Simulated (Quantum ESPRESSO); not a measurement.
Records of electronic-structure calculations.

### Si L₃ ELNES/XANES of SiO2 (Quartz, P3_121) from DFT

It takes space group P3_121 (No. 152, trigonal). Conventional cell: a = 4.916 Å, b = 4.916 Å, c = 5.409 Å, α = 90.00°, β = 90.00°, γ = 120.00°. Nearest to Si lie 4 O at 1.61 Å. Nearest to O lie 2 Si at 1.61 Å. Farther neighbours and most contacts between anions are not listed.

```
CELL_PARAMETERS angstrom
4.91580 0.00000 0.00000
-2.45790 4.25721 0.00000
0.00000 0.00000 5.40910
ATOMIC_POSITIONS crystal
Si 0.46970 0.46970 0.00000
Si 0.00000 0.53030 0.66667
Si 0.53030 0.00000 0.33333
O 0.85380 0.26800 0.45233
O 0.73200 0.58580 0.78567
O 0.41420 0.14620 0.11900
O 0.26800 0.85380 0.54767
O 0.58580 0.73200 0.21433
O 0.14620 0.41420 0.88100
```

| Property | Result |
| --- | --- |
| method | X-ray absorption near-edge structure, plane-wave PAW PBE, one-electron final states by a Lanczos continued fraction (and 2 further levels or steps) |
| program | Quantum ESPRESSO 7.5 |
| settings of one run | absorber element Si, edge L3, core hole FCH, operator dipole, 5×5×4 k-mesh, broadening Lorentzian half width 0.4 eV, core width tabulated 0.014 eV, cutoff 47 Ry, hole distance 4.916 Å |
| notes | Only the L₃ part is meant: spin–orbit coupling of the core level isn’t computed and the L₂ copy isn’t added. The holes are only 4.9 Å apart, so the shape is probably not converged with cell size; no larger cell was run here. The structure is a published determination, not relaxed. |
| absorber and edge | Si L₃, atom 1 of the ground-state input (counted from 1) |
| surroundings | 4 O at 1.61 Å (tetrahedral, site symmetry 2) |
| highest intensity below 16 eV | 9.3 eV above the zero, height 1.63 |
| photon energy of the zero, with the added terms | 103.8 eV (raw 104.8 eV; uncertain by a few eV) |

The Si L₃ edge of atom 1, with 4 O at 1.61 Å (tetrahedral, site symmetry 2), has its highest intensity of the first 16 eV at 9.3 eV above the zero, near 113 eV in photon energy (uncertain by a few eV), 1.6 times the mean level of the first 20 eV (Lorentzian half width 0.4 eV). With each curve scaled to its own mean, the area from −2 to 6 eV with the hole is 5.2 against 4.0, and the centre of weight from −1 to 20 eV moves by -0.4 eV: the hole pulls the absorber's empty states down.

Measured cost of this study's runs, whether or not they are used above (PBE, SiO2, 9 atoms), on shared hosts:

| program | run | k-mesh | cutoff | core hole | hardware | runs | wall time |
| --- | --- | --- | --- | --- | --- | --- | --- |
| Quantum ESPRESSO's pw.x | SCF | 6×6×5 | 47 Ry | – | 8 MPI ranks of Arm Neoverse V1 | 1 | 68 s |
| Quantum ESPRESSO's xspectra.x | absorption spectrum | 5×5×4 | 47 Ry | – | 8 MPI ranks of Arm Neoverse V1 | 1 | 4.4 min |
| Quantum ESPRESSO's xspectra.x | a stored spectrum broadened anew | 5×5×4 | 47 Ry | – | 1 thread of Arm Neoverse V1 | 1 | 16 s |
| Quantum ESPRESSO's pw.x | SCF | 4×4×4 | 47 Ry | – | 8 MPI ranks of Arm Neoverse V1 | 1 | 30 s |
| Quantum ESPRESSO's ld1.x | pseudopotential | – | – | FCH | 1 thread of Arm Neoverse V1 | 1 | 0.7 s |
| Quantum ESPRESSO's pw.x | SCF | 4×4×4 | 47 Ry | FCH | 8 MPI ranks of Arm Neoverse V1 | 1 | 41 s |
| Quantum ESPRESSO's xspectra.x | absorption spectrum | 5×5×4 | 47 Ry | FCH | 8 MPI ranks of Arm Neoverse V1 | 1 | 4.5 min |
| Quantum ESPRESSO's xspectra.x | a stored spectrum broadened anew | 5×5×4 | 47 Ry | FCH | 1 thread of Arm Neoverse V1 | 2 | 15 to 16 s each |
| Quantum ESPRESSO's xspectra.x | absorption spectrum (altered settings) | 4×4×3 | 47 Ry | FCH | 8 MPI ranks of Arm Neoverse V1 | 1 | 43 s |
| Quantum ESPRESSO's pw.x | SCF | 4×4×4 | 47 Ry | XCH | 8 MPI ranks of Arm Neoverse V1 | 1 | 33 s |
| Quantum ESPRESSO's xspectra.x | absorption spectrum | 5×5×4 | 47 Ry | XCH | 8 MPI ranks of Arm Neoverse V1 | 1 | 4.7 min |

Each time is that of one step. Some steps read the files of earlier runs, which need not all be listed here.

[Logs are printed without paths, hosts, clocks, repeated set-up lines and the standing remarks that a program may print on its own settings, such as how far it seeks lower states.]

[Hosts, paths, dates, database ids (printed as entryN), source tags and the programs' standing remarks are cut or masked in the printed files.]

[Lists of maxima count a maximum above −3 eV only where it reaches 4 % of the highest in the window and stands out from its surroundings by 2 % of it (1.5 % where it reaches 55 %); shoulders and weaker maxima are passed over, and of the rest the first, up to two pre-edge ones and the few strongest are named.]
